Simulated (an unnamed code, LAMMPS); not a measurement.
## A frame of liquid acetonitrile from 300 K (138 atoms): geometry optimisation

Wanted: the relaxed structure of a frame of liquid acetonitrile from 300 K (138 atoms) and its electronic structure.

Main program and level: unnamed code; Kohn-Sham DFT, PBE+D3(BJ), PAW (set soft_2), plane waves.

Most raw output is cut from this account.

## (1) Starting point

The cell holds 138 atoms: 46 C, 23 N and 69 H. Its edges and angles: a = 12.620 Å, b = 12.620 Å, c = 12.620 Å, α = 90.0°, β = 90.0°, γ = 90.0°. 23 acetonitrile placed at random, at 0.78 g/cm³; overlaps pushed apart, then 10 ps at 450 K with MMFF94 bonds, angles, torsions, charges and radii (Halgren, J. Comput. Chem. 17, 490 (1996)) in harmonic and 12-6 forms. Snapshot after 20 ps at 300 K and fixed volume.

Before any run, some limits are plain. The network of contacts between molecules at the start is that of the classical potential that made the cell. Only the Γ point is sampled, in a cell whose shortest periodic width is 13 Å.

## (2) The classical run that made the cell

A classical potential makes the cell, at a small fraction of what the same run would cost in DFT.

This step: classical MD, MMFF94 bonds, angles, torsions, charges and radii (Halgren, J. Comput. Chem. 17, 490 (1996)) in harmonic and 12-6 forms (LAMMPS 22 Jul 2025 - Update 4).

The input, in.lmp:

```
# liquid acetonitrile
units real
atom_style full
boundary p p p
bond_style harmonic
angle_style harmonic
dihedral_style opls
improper_style harmonic
special_bonds lj 0 0 0.5 coul 0 0 0.75
read_data data.lmp
neigh_modify delay 0 every 1 check yes one 4000
comm_modify cutoff 12.0
timestep 0.5
thermo_style custom step time temp pe press density
thermo_modify norm yes
# push overlapping molecules apart
pair_style soft 2.6
pair_coeff * * 0.0
variable a equal ramp(1,60)
fix ad all adapt 1 pair soft a * * v_a
velocity all create 450 20005 mom yes dist gaussian
fix lim all nve/limit 0.03
fix lan all langevin 450 450 50 20006 zero yes
thermo 1000
run 3000 post no
unfix ad
pair_style lj/cut/coul/long 9.0
pair_modify mix arithmetic tail yes
pair_coeff 1 1 0.0678 3.3680   # C
pair_coeff 2 2 0.0678 3.5530   # C
pair_coeff 3 3 0.0721 3.3270   # N
pair_coeff 4 4 0.0216 2.5400   # H
kspace_style pppm 1.0e-4
thermo 100
# [... 16 lines left out ...]
compute msd all msd com yes
thermo 5000
fix md all nvt temp 300 300 100
run 20000 post no
print "== T300: mean square displacement over the hold $(c_msd[4]:%.2f) A^2"
unfix md
uncompute msd
write_dump all custom T300.dump id type xs ys zs modify sort id
```

The run is started by

```
$ lmp -in in.lmp -log none -nocite
```

The input also reads data.lmp (atoms, bonds and types; not printed here).

## (3) Single point at the start

A single point comes first, to see the forces before anything moves.

The input, input.yaml:

```yaml
crystal:
  lattice:
    - [12.62048, 0.0, 0.0]
    - [0.0, 12.62048, 0.0]
    - [0.0, 0.0, 12.62048]
  atoms:
    - { symbol: C, position: [0.22265, 0.44247, 0.06527] }
    - { symbol: C, position: [0.22999, 0.32811, 0.06701] }
    - { symbol: "N", position: [0.22203, 0.23513, 0.06638] }
    - { symbol: H, position: [0.28926, 0.4768, 0.11192] }
    - { symbol: H, position: [0.2239, 0.47246, 0.98223] }
    - { symbol: H, position: [0.14976, 0.46828, 0.09882] }
    - { symbol: C, position: [0.70733, 0.96413, 0.95191] }
    - { symbol: C, position: [0.75426, 0.91396, 0.86291] }
    - { symbol: "N", position: [0.78987, 0.87269, 0.78769] }
    - { symbol: H, position: [0.62688, 0.9273, 0.96776] }
    - { symbol: H, position: [0.76352, 0.95932, 0.01895] }
    - { symbol: H, position: [0.69634, 0.04873, 0.9373] }
    - { symbol: C, position: [0.66719, 0.53556, 0.27639] }
    - { symbol: C, position: [0.56622, 0.48387, 0.26362] }
    - { symbol: "N", position: [0.4793, 0.45526, 0.25416] }
    - { symbol: H, position: [0.72215, 0.47637, 0.29968] }
    - { symbol: H, position: [0.70019, 0.56535, 0.20519] }
    - { symbol: H, position: [0.6591, 0.60174, 0.33096] }
    - { symbol: C, position: [0.7625, 0.03668, 0.29285] }
    - { symbol: C, position: [0.73462, 0.9184, 0.2957] }
    - { symbol: "N", position: [0.70651, 0.83161, 0.29813] }
    - { symbol: H, position: [0.79797, 0.05865, 0.21533] }
    - { symbol: H, position: [0.69648, 0.08716, 0.31062] }
    - { symbol: H, position: [0.82118, 0.05845, 0.35009] }
    - { symbol: C, position: [0.83889, 0.45108, 0.82616] }
    - { symbol: C, position: [0.94298, 0.42789, 0.88657] }
    - { symbol: "N", position: [0.02545, 0.42215, 0.92827] }
    - { symbol: H, position: [0.7772, 0.39459, 0.84808] }
    - { symbol: H, position: [0.80799, 0.52907, 0.84409] }
    - { symbol: H, position: [0.85066, 0.44947, 0.73952] }
    - { symbol: C, position: [0.09008, 0.69096, 0.34866] }
    - { symbol: C, position: [0.02106, 0.62375, 0.28884] }
    [... 100 atom lines left out ...]
    - { symbol: C, position: [0.03822, 0.16775, 0.84376] }
    - { symbol: C, position: [0.96193, 0.13715, 0.92591] }
    - { symbol: "N", position: [0.90673, 0.10953, 0.99296] }
    - { symbol: H, position: [0.04278, 0.10038, 0.78632] }
    - { symbol: H, position: [0.01196, 0.23382, 0.79534] }
    - { symbol: H, position: [0.11691, 0.1826, 0.87931] }
kpoints:
  mp_grid: { grid: [1, 1, 1] }
hamiltonian:
  xc: pbe
  dispersion: d3bj
scf:
  occupations: { method: fixed }
output:
  forces: true
  stress: true
  populations: true
  dos:
    method: { smearing: { sigma: 0.15 } }
    de: 0.1
    projected: { site_lists: { C: [C], H: [H], "N": ["N"] } }
  eigenvalues: true
```

The run is started by

```
$ dft run input.yaml --threads 4 --pin off --max-ram 8192MiB --backend cpu --events-out ev --progress --plain --runs-dir out
```

Wall time 35 s (4 threads of Arm Neoverse V1, shared host); peak memory 2.2 GiB; 2 min of CPU time.

The run gave:

```yaml
free_energy: -21470.9183 eV
free_energy_per_atom: -155.5864 eV/atom
scf_cycles: 10
pressure: 0.3217 GPa
r_m_s_force_component: 0.9031 eV/Å
longest_force: 3.335 eV/Å
fermi_energy: -3.675 eV
spacing_of_highest_filled_and_lowest_empty_level: 5.963 eV
spilling_of_the_projection: 0.01624
```

The r.m.s. force component of 0.90 eV/Å and the pressure of 0.32 GPa set the starting point.

Neighbours are counted within 1.34 Å (H-C), 1.85 Å (C-C), 1.62 Å (C-N).

Length of the force by element and coordination:

| element | coordination | atoms | mean length of the force (eV/Å) | spread | least | most |
| --- | --- | --- | --- | --- | --- | --- |
| C | all | 46 | 1.86 | 0.752 | 0.467 | 3.34 |
| C | 2 | 23 | 1.85 | 0.762 | 0.530 | 3.34 |
| C | 4 | 23 | 1.87 | 0.742 | 0.467 | 3.24 |
| H | all | 69 | 1.05 | 0.593 | 0.232 | 3.01 |
| N | all | 23 | 1.28 | 0.762 | 0.343 | 2.95 |

## (4) Cell and atoms relaxed

Cell and atoms are freed together, to release stress as well as forces.

input.yaml, the sections that differ from step 3:

```yaml
output:
  forces: true
relax:
  f_tol: 0.03
  max_steps: 200
  cell: {}
# crystal, kpoints, hamiltonian, scf: as in step 3
```

Run time: 19 min. Hardware: 4 threads; peak memory 2 GiB; 74 min of CPU time.

Relaxation path (22 of 88):

| step | energy less that of the first step (eV) | largest force component (eV/Å) | pressure (GPa) | volume (Å³) |
| --- | --- | --- | --- | --- |
| 1 | 0.0000 | 3.2916 | 0.32 | 2010.15 |
| 5 | -5.6508 | 0.3663 | -0.34 | 1840.10 |
| 9 | -6.3249 | 0.5100 | -0.25 | 1805.61 |
| 13 | -6.6712 | 0.2720 | -0.12 | 1769.37 |
| 18 | -6.8407 | 0.5147 | -0.37 | 1748.22 |
| 22 | -6.9912 | 0.5089 | -0.36 | 1733.80 |
| 26 | -7.0489 | 0.0530 | -0.01 | 1733.61 |
| 30 | -7.0796 | 0.0512 | -0.01 | 1737.78 |
| 34 | -7.0910 | 0.1182 | -0.09 | 1740.83 |
| 38 | -7.0992 | 0.0413 | 0.01 | 1742.42 |
| 42 | -7.0999 | 0.0346 | -0.03 | 1745.40 |
| 47 | -7.1130 | 0.0405 | -0.01 | 1741.37 |
| 51 | -7.1215 | 0.0611 | -0.01 | 1738.68 |
| 55 | -7.1255 | 0.1803 | -0.03 | 1738.49 |
| 59 | -7.1267 | 0.0590 | 0.02 | 1740.45 |
| 63 | -7.1316 | 0.0383 | -0.02 | 1740.26 |
| 67 | -7.1400 | 0.2606 | -0.12 | 1737.86 |
| 71 | -7.1605 | 0.1839 | -0.06 | 1734.77 |
| 76 | -7.1704 | 0.0767 | -0.01 | 1733.50 |
| 80 | -7.1106 | 0.0617 | 0.04 | 1661.34 |
| 84* | -6.9886 | 0.0235 | -0.10 | 1650.31 |
| 88* | -7.0059 | 0.0156 | -0.02 | 1625.05 |

Relaxation steps marked * repeat the geometry before them on a plane-wave basis chosen anew for their cell, so energy and pressure can jump there. Other such steps can lie between the rows shown. Relaxation steps 14, 25, 31, 37, 49, 52, 58, 67 and 2 more were tried and not accepted.

| cell as run | before | after | change |
| --- | --- | --- | --- |
| a (Å) | 12.620 | 11.803 | -6.5 % |
| b (Å) | 12.620 | 11.277 | -10.6 % |
| c (Å) | 12.620 | 12.235 | -3.1 % |
| α (°) | 90.00 | 87.59 | -2.7 % |
| β (°) | 90.00 | 92.05 | +2.3 % |
| γ (°) | 90.00 | 91.99 | +2.2 % |
| volume (Å³/atom) | 14.57 | 11.78 | -19.2 % |

The atoms that moved most (Å, as changes of fractional coordinates times the final cell):

| atom | dx | dy | dz | length |
| --- | --- | --- | --- | --- |
| H34 | -2.046 | -0.046 | 0.849 | 2.215 |
| H101 | 1.294 | -1.350 | 0.947 | 2.096 |
| N51 | -1.544 | -0.760 | -0.813 | 1.903 |
| N105 | -0.837 | 1.634 | -0.333 | 1.866 |
| H66 | 1.534 | 0.897 | 0.404 | 1.823 |
| H126 | 0.463 | 1.465 | 0.661 | 1.673 |
| H96 | 1.519 | 0.318 | 0.617 | 1.670 |
| H78 | 0.610 | 0.332 | 1.512 | 1.664 |

The relaxation changed the energy by -50.8 meV/atom, and atoms moved by 1.0 Å r.m.s., 2.2 Å at most.

## (5) Local order after relaxation

Bonds before and after, by the cutoffs listed below:

| pair | bonds before | bonds after | mean before (Å) | mean after (Å) | spread before (Å) | spread after (Å) |
| --- | --- | --- | --- | --- | --- | --- |
| H-C | 69 | 69 | 1.089 | 1.098 | 0.032 | 0.001 |
| C-C | 23 | 23 | 1.462 | 1.446 | 0.040 | 0.001 |
| C-N | 23 | 23 | 1.162 | 1.163 | 0.013 | 0.001 |

Density 0.965 g/cm³, 11.78 Å³ an atom.

g(r), total and by pair (bins of 0.2 Å):

| r (Å) | total | H-H | H-C | H-N | C-C | C-N | N-N |
| --- | --- | --- | --- | --- | --- | --- | --- |
| 1.00 | 4.00 | 0.00 | 12.00 | 0.00 | 0.00 | 0.00 | 0.00 |
| 1.20 | 1.19 | 0.00 | 0.16 | 0.00 | 0.00 | 10.20 | 0.00 |
| 1.40 | 0.77 | 0.00 | 0.00 | 0.00 | 6.90 | 0.00 | 0.00 |
| 1.60 | 0.00 | 0.00 | 0.00 | 0.00 | 0.00 | 0.00 | 0.00 |
| 1.80 | 1.49 | 5.96 | 0.00 | 0.00 | 0.00 | 0.00 | 0.00 |
| 2.00 | 1.02 | 0.00 | 3.08 | 0.00 | 0.00 | 0.00 | 0.00 |
| 2.20 | 0.09 | 0.00 | 0.18 | 0.16 | 0.00 | 0.00 | 0.00 |
| 2.40 | 0.40 | 0.19 | 0.00 | 2.12 | 0.00 | 0.00 | 0.00 |
| 2.60 | 0.54 | 0.47 | 0.00 | 1.21 | 0.00 | 2.04 | 0.00 |
| 2.80 | 0.37 | 0.52 | 0.23 | 0.99 | 0.00 | 0.00 | 0.00 |
| 3.00 | 0.63 | 0.80 | 0.77 | 1.06 | 0.00 | 0.00 | 0.00 |
| 3.20 | 1.14 | 0.71 | 0.85 | 4.02 | 0.00 | 0.12 | 0.00 |
| 3.40 | 1.27 | 0.82 | 1.28 | 0.92 | 0.52 | 3.64 | 0.42 |
| 3.60 | 1.19 | 0.55 | 1.21 | 1.16 | 1.16 | 2.91 | 0.00 |
| 3.80 | 1.25 | 1.02 | 1.17 | 0.99 | 1.80 | 1.40 | 3.04 |
| 4.00 | 1.21 | 1.15 | 1.05 | 1.61 | 1.48 | 0.91 | 1.54 |
| 4.20 | 1.10 | 1.13 | 0.98 | 0.88 | 1.77 | 0.89 | 1.66 |
| 4.40 | 1.17 | 1.31 | 1.25 | 0.76 | 1.60 | 0.69 | 1.25 |
| 4.60 | 1.10 | 1.21 | 1.31 | 0.74 | 1.40 | 0.57 | 0.81 |
| 4.80 | 1.06 | 1.11 | 1.17 | 0.52 | 1.40 | 0.91 | 1.59 |
| 5.00 | 1.10 | 1.35 | 1.29 | 0.67 | 1.21 | 0.51 | 1.18 |
| 5.20 | 0.94 | 1.06 | 1.07 | 0.51 | 1.02 | 0.75 | 1.35 |
| 5.40 | 0.93 | 1.16 | 0.92 | 0.82 | 1.03 | 0.57 | 0.67 |

Bonds by pair of elements; cutoffs follow the first minimum of g(r), held within bounds set by covalent radii, and pairs that aren't listed don't count as bonded:

| pair A-B | cutoff (Å) | bonds | mean length (Å) | spread (Å) | shortest (Å) | B about A | A about B |
| --- | --- | --- | --- | --- | --- | --- | --- |
| H-C | 1.34 | 69 | 1.10 | 0.001 | 1.09 | 1 | 1.5 |
| C-C | 1.82 | 23 | 1.45 | 0.001 | 1.44 | 1 | 1 |
| C-N | 1.62 | 23 | 1.16 | 0.001 | 1.16 | 0.5 | 1 |

How many atoms have how many bonded neighbours:

| element | mean | 1 | 2 | 4 |
| --- | --- | --- | --- | --- |
| C | 3 | 0 | 23 | 23 |
| H | 1 | 69 | 0 | 0 |
| N | 1 | 23 | 0 | 0 |

Bond angles, per cent of each kind in bins of 5°:

| angle (°) | H-C-H | C-C-H | C-C-N |
| --- | --- | --- | --- |
| 105–110 | 94.2 | 62.3 | 0.0 |
| 110–115 | 5.8 | 37.7 | 0.0 |
| 115–120 | 0.0 | 0.0 | 0.0 |
| 120–125 | 0.0 | 0.0 | 0.0 |
| 125–130 | 0.0 | 0.0 | 0.0 |
| 130–135 | 0.0 | 0.0 | 0.0 |
| 135–140 | 0.0 | 0.0 | 0.0 |
| 140–145 | 0.0 | 0.0 | 0.0 |
| 145–150 | 0.0 | 0.0 | 0.0 |
| 150–155 | 0.0 | 0.0 | 0.0 |
| 155–160 | 0.0 | 0.0 | 0.0 |
| 160–165 | 0.0 | 0.0 | 0.0 |
| 165–170 | 0.0 | 0.0 | 0.0 |
| 170–175 | 0.0 | 0.0 | 0.0 |
| 175–180 | 0.0 | 0.0 | 100.0 |

Bond angles (no mean is given where the spread exceeds 20°):

| angle | count | mean (°) | spread (°) |
| --- | --- | --- | --- |
| H-C-H | 69 | 109 | 0.6 |
| C-C-H | 69 | 110 | 0.5 |
| C-C-N | 23 | 179 | 0.3 |

Bond length by coordination (bonds to H left out):

| element | coordination | atoms | mean bond length (Å) |
| --- | --- | --- | --- |
| C | 2 | 23 | 1.30 |
| C | 4 | 23 | 1.45 |

Counting bonds as in the table, 50 % of C atoms have 2 and as many 4, all H atoms have 1 and all N atoms have 1 bonded neighbour. The H-C-H angle averages 109° with a spread of 0.6°.

(Continued in part 2 of 2.)

[Logs are printed without paths, hosts, clocks, repeated set-up lines and the standing remarks that a program may print on its own settings, such as how far it seeks lower states.]

[Hosts, paths, dates, database ids (printed as entryN), source tags and the programs' standing remarks are cut or masked in the printed files.]

[The MMFF94 radii named for the starting cell were scaled by 0.96; in molecules described by MMFF94, hydrogen bound to N, O or S took a small fixed 12-6 site in their place.]
